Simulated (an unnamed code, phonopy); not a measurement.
# How Be2C (Fm-3m) expands on warming, part 2 of 2

Aim: the lattice, expansion, heat capacity and bulk modulus of Be2C as it warms.

What experiment has found for this phase:
- heat capacity C_P per formula unit 43.3 J/mol/K near room temperature (given in “High-Throughput Prediction of Finite-Temperature Properties using the Quasi-Harmonic Approximation”, 2016, arXiv:1603.06924)

unnamed code; DFT RPBE, scalar-relativistic, plane waves, PAW.

So far, principal linear expansion coefficients at 298 K (× 1e-6/K): step 5 (phonons on strained cells, q-mesh 2×2×2) 7.78. Also isothermal bulk modulus at 298 K (GPa): step 5 184. The relaxed cell has a = 4.359 Å (conventional setting).

The database entry behind the starting cell differs from later determinations by our own check (0.1 to 0.3 % short, probably kX units), so it need not match the best structure at ambient conditions.

## Step 7: Phonons on strained cells, q-mesh 4×4×4 (continued)

Quasi-harmonic; a, b, c are the run's own cell vectors. Expansion, by row:

```tsv
T (K)	a (Å)	b (Å)	c (Å)	alpha (deg)	beta (deg)	gamma (deg)	cell volume (Å³/cell)	alpha_a (1e-6/K)	alpha_b (1e-6/K)	alpha_c (1e-6/K)	alpha_V (1e-6/K)	C_P (J/mol-atom/K)	C_V (J/mol-atom/K)	S (J/mol-atom/K)	B_T (GPa)	B_S (GPa)	Grueneisen	extrapolation	fit error (1e-6/K)
0	3.1	3.1	3.1	60	60	60	21.06	0	0	0	0	0	0	0	187.1	187.1	-	0	0
50	3.1	3.1	3.1	60	60	60	21.06	0.05	0.05	0.05	0.14	0.085	0.085	0.024	187.1	187.1	1.285	0	0
100	3.1	3.1	3.1	60	60	60	21.06	0.71	0.71	0.71	2.12	1.201	1.2	0.323	187	187.1	1.4	0	0
150	3.1	3.1	3.1	60	60	60	21.07	2.38	2.38	2.38	7.15	4.034	4.028	1.3	186.6	186.9	1.402	0	0
200	3.101	3.101	3.101	60	60	60	21.08	4.45	4.45	4.45	13.36	7.588	7.56	2.944	185.9	186.6	1.39	0	0
250	3.102	3.102	3.102	60	60	60	21.1	6.38	6.38	6.38	19.13	10.93	10.86	5.005	185	186.2	1.38	0	0.01
298.1	3.103	3.103	3.103	60	60	60	21.12	7.92	7.92	7.92	23.77	13.62	13.49	7.168	183.9	185.7	1.373	0	0.01
300	3.103	3.103	3.103	60	60	60	21.12	7.98	7.98	7.98	23.93	13.71	13.58	7.252	183.8	185.6	1.373	0	0.01
350	3.104	3.104	3.104	60	60	60	21.15	9.26	9.26	9.26	27.78	15.94	15.73	9.54	182.6	185	1.369	0	0.01
400	3.106	3.106	3.106	60	60	60	21.18	10.29	10.29	10.29	30.86	17.69	17.39	11.79	181.2	184.2	1.367	0	0.01
450	3.107	3.107	3.107	60	60	60	21.21	11.11	11.11	11.11	33.34	19.07	18.69	13.95	179.8	183.5	1.366	0	0.01
500	3.109	3.109	3.109	60	60	60	21.25	11.8	11.8	11.8	35.39	20.18	19.7	16.02	178.3	182.6	1.366	0	0.01
550	3.111	3.111	3.111	60	60	60	21.29	12.37	12.37	12.37	37.1	21.08	20.51	17.99	176.8	181.8	1.367	0	0.01
600	3.113	3.113	3.113	60	60	60	21.33	12.86	12.86	12.86	38.57	21.82	21.15	19.86	175.3	180.8	1.369	0	0.01
650	3.115	3.115	3.115	60	60	60	21.37	13.29	13.29	13.29	39.86	22.44	21.67	21.63	173.7	179.9	1.371	0	0.01
700	3.117	3.117	3.117	60	60	60	21.41	13.67	13.67	13.67	41.01	22.96	22.09	23.31	172.2	178.9	1.373	0	0.01
750	3.119	3.119	3.119	60	60	60	21.46	14.02	14.02	14.02	42.05	23.42	22.45	24.91	170.6	178	1.376	0	0.01
800	3.121	3.121	3.121	60	60	60	21.5	14.34	14.34	14.34	43.01	23.82	22.74	26.43	168.9	176.9	1.379	0	0.01
850	3.124	3.124	3.124	60	60	60	21.55	14.64	14.64	14.64	43.92	24.17	22.99	27.89	167.3	175.9	1.383	0	0.02
900	3.126	3.126	3.126	60	60	60	21.6	14.93	14.93	14.93	44.78	24.49	23.2	29.28	165.6	174.9	1.386	0	0.02
950	3.128	3.128	3.128	60	60	60	21.65	15.21	15.21	15.21	45.62	24.78	23.38	30.61	164	173.8	1.39	0	0.02
1000	3.131	3.131	3.131	60	60	60	21.7	15.47	15.47	15.47	46.42	25.05	23.53	31.89	162.3	172.8	1.394	0	0.02
1050	3.133	3.133	3.133	60	60	60	21.75	15.74	15.74	15.74	47.22	25.31	23.66	33.12	160.5	171.7	1.398	0	0.01
1100	3.136	3.136	3.136	60	60	60	21.8	16	16	16	48.01	25.55	23.78	34.3	158.8	170.6	1.403	0	0.01
1150	3.138	3.138	3.138	60	60	60	21.85	16.26	16.26	16.26	48.79	25.77	23.89	35.44	157.1	169.4	1.407	0	0.02
1200	3.141	3.141	3.141	60	60	60	21.91	16.53	16.53	16.53	49.58	25.99	23.98	36.54	155.3	168.3	1.412	0	0.02
```

Expansion coefficient against temperature; values in 1e-6/K:

```tsv
temperature (K)	volume	principal 1
0	0	0
50	0.14	0.05
100	2.12	0.71
150	7.15	2.38
200	13.4	4.45
250	19.1	6.38
298	23.8	7.92
300	23.9	7.98
350	27.8	9.26
400	30.9	10.3
450	33.3	11.1
500	35.4	11.8
550	37.1	12.4
600	38.6	12.9
650	39.9	13.3
700	41.0	13.7
750	42.0	14.0
800	43.0	14.3
850	43.9	14.6
900	44.8	14.9
950	45.6	15.2
1000	46.4	15.5
1050	47.2	15.7
1100	48.0	16
1150	48.8	16.3
1200	49.6	16.5
```

Changing the q-mesh (2×2×2 → 4×4×4) takes the volume expansion at 298 K from 23.3 to 23.8 × 10⁻⁶/K and B_T from 184 to 184 GPa.

## Step 8: Free-energy fit

This step: DFT RPBE, scalar-relativistic, plane waves, PAW (phonopy 4.10.0).

This step gave:

```yaml
volume_expansion_coefficient_at_300_k: 23.77 1e-6/K
isothermal_bulk_modulus_at_300_k: 183.8 GPa
c_p_at_300_k: 13.66 J/mol-atom/K
grueneisen_parameter_at_300_k: 1.364
```

Energy (each curve on its own zero) against volume; values in meV/atom:

```tsv
volume (Å³/atom)	static	F at 0 K	F at 300 K	F at 1200 K
6.902	0	5.18	6.01	15.9
7.006	0.95	3.98	4.5	10.5
7.163	5.7	5.58	5.6	5.57
7.297	12.7	9.92	9.49	4.25
7.433	22.3	16.9	16	5.36
```

Phonopy-qha, vinet fit of F(V) at each temperature. Qha vinet, by row:

```tsv
T (K)	fitted volume (Å³/atom)	alpha_V (1e-6/K)	B_T (GPa)	C_P (J/mol-atom/K)	Grueneisen
100	7.021	2.65	187	1.238	1.748
150	7.023	7.35	186.6	3.981	1.44
200	7.027	13.28	185.9	7.498	1.382
250	7.032	18.96	185	10.85	1.368
300	7.04	23.77	183.8	13.66	1.364
350	7.049	27.65	182.5	15.9	1.363
400	7.059	30.76	181.2	17.67	1.362
450	7.071	33.27	179.8	19.07	1.363
500	7.083	35.33	178.3	20.18	1.364
550	7.096	37.06	176.8	21.08	1.366
600	7.109	38.54	175.3	21.82	1.368
650	7.123	39.83	173.7	22.45	1.37
700	7.138	40.99	172.2	22.97	1.373
750	7.152	42.03	170.6	23.43	1.376
800	7.168	43	168.9	23.83	1.379
850	7.183	43.91	167.3	24.18	1.383
900	7.199	44.78	165.7	24.5	1.386
950	7.215	45.61	164	24.79	1.39
1000	7.232	46.42	162.3	25.06	1.394
1050	7.249	47.21	160.6	25.31	1.399
1100	7.266	48	158.8	25.55	1.403
1150	7.284	48.79	157.1	25.78	1.408
```

Volume expansion coefficient against temperature; values in 1e-6/K:

```tsv
temperature (K)	phonopy-qha, Vinet	unnamed code's own study
100	2.65	2.12
150	7.35	7.15
200	13.3	13.4
250	19.0	19.1
300	23.8	23.9
350	27.6	27.8
400	30.8	30.9
450	33.3	33.3
500	35.3	35.4
550	37.1	37.1
600	38.5	38.6
650	39.8	39.9
700	41.0	41.0
750	42.0	42.0
800	43	43.0
850	43.9	43.9
900	44.8	44.8
950	45.6	45.6
1000	46.4	46.4
1050	47.2	47.2
1100	48	48.0
1150	48.8	48.8
```

The fit gives a volume expansion of 23.8 × 10⁻⁶/K at 300 K, against 23.8 at 298 K from the study itself, whose static fit uses more cells.

## Step 9: Results

| Property | Result |
| --- | --- |
| settings of these figures | RPBE, 487.2 eV, k 12×12×12, q 4×4×4 |
| volume expansion coefficient at 298 K | 23.77 1e-6/K |
| C_P at 298 K | 13.62 J/mol-atom/K |
| entropy at 298 K | 7.168 J/mol-atom/K |
| isothermal bulk modulus at 298 K | 183.9 GPa |
| Grüneisen parameter at 298 K | 1.373 |
| volume at 298 K | 7.040 Å³/atom |
| principal linear expansion coefficients at 298 K | 7.923, 7.923, 7.923 1e-6/K |

Near room temperature Be2C expands by 23.8 × 10⁻⁶/K in volume by RPBE, with C_P = 13.6 J/(mol K) per mole of atoms and B_T = 184 GPa. C_P at room temperature is 55 % of the classical 3R an atom, so the stiffest modes are still partly frozen out. A measured heat capacity per formula unit near room temperature is 43.3 J/mol/K (arXiv:1603.06924); the calculated 40.9 J/mol/K differs by -6 %. Changing the q-mesh moves the volume expansion at 298 K between 23.3 and 23.8 × 10⁻⁶/K, while the CPU time spans a factor of 4.5. The interpolation has no quadrupole term, so branches near the zone centre are less sure, since this crystal has sites that are not centres of inversion. The PAW files were made for PBE and are used here under another functional, for which the program regenerates the frozen cores.

Measured cost of this study's runs, whether or not they are used above (unnamed code, RPBE, Be2C, 3 atoms), all on 4 threads of Arm Neoverse V2, shared host:

| run | k-mesh | cutoff | q-mesh | runs | wall time |
| --- | --- | --- | --- | --- | --- |
| SCF | 8×8×8 | 420 eV | – | 1 | 0.79 s |
| cell relaxation | 12×12×12 | 420 eV | – | 2 | 0.78 to 2.1 s each |
| DFPT phonons and thermal expansion | 12×12×12 | 487.2 eV | 2×2×2 | 1 | 1.7 min |
| DFPT phonons and thermal expansion | 12×12×12 | 487.2 eV | 4×4×4 | 1 | 6.2 min |

[Logs are printed without paths, hosts, clocks, repeated set-up lines and the standing remarks that a program may print on its own settings, such as how far it seeks lower states.]

[Hosts, paths, dates, database ids (printed as entryN), source tags and the programs' standing remarks are cut or masked in the printed files.]

[A step with changed settings may run another functional than the one named; its input shows which.]
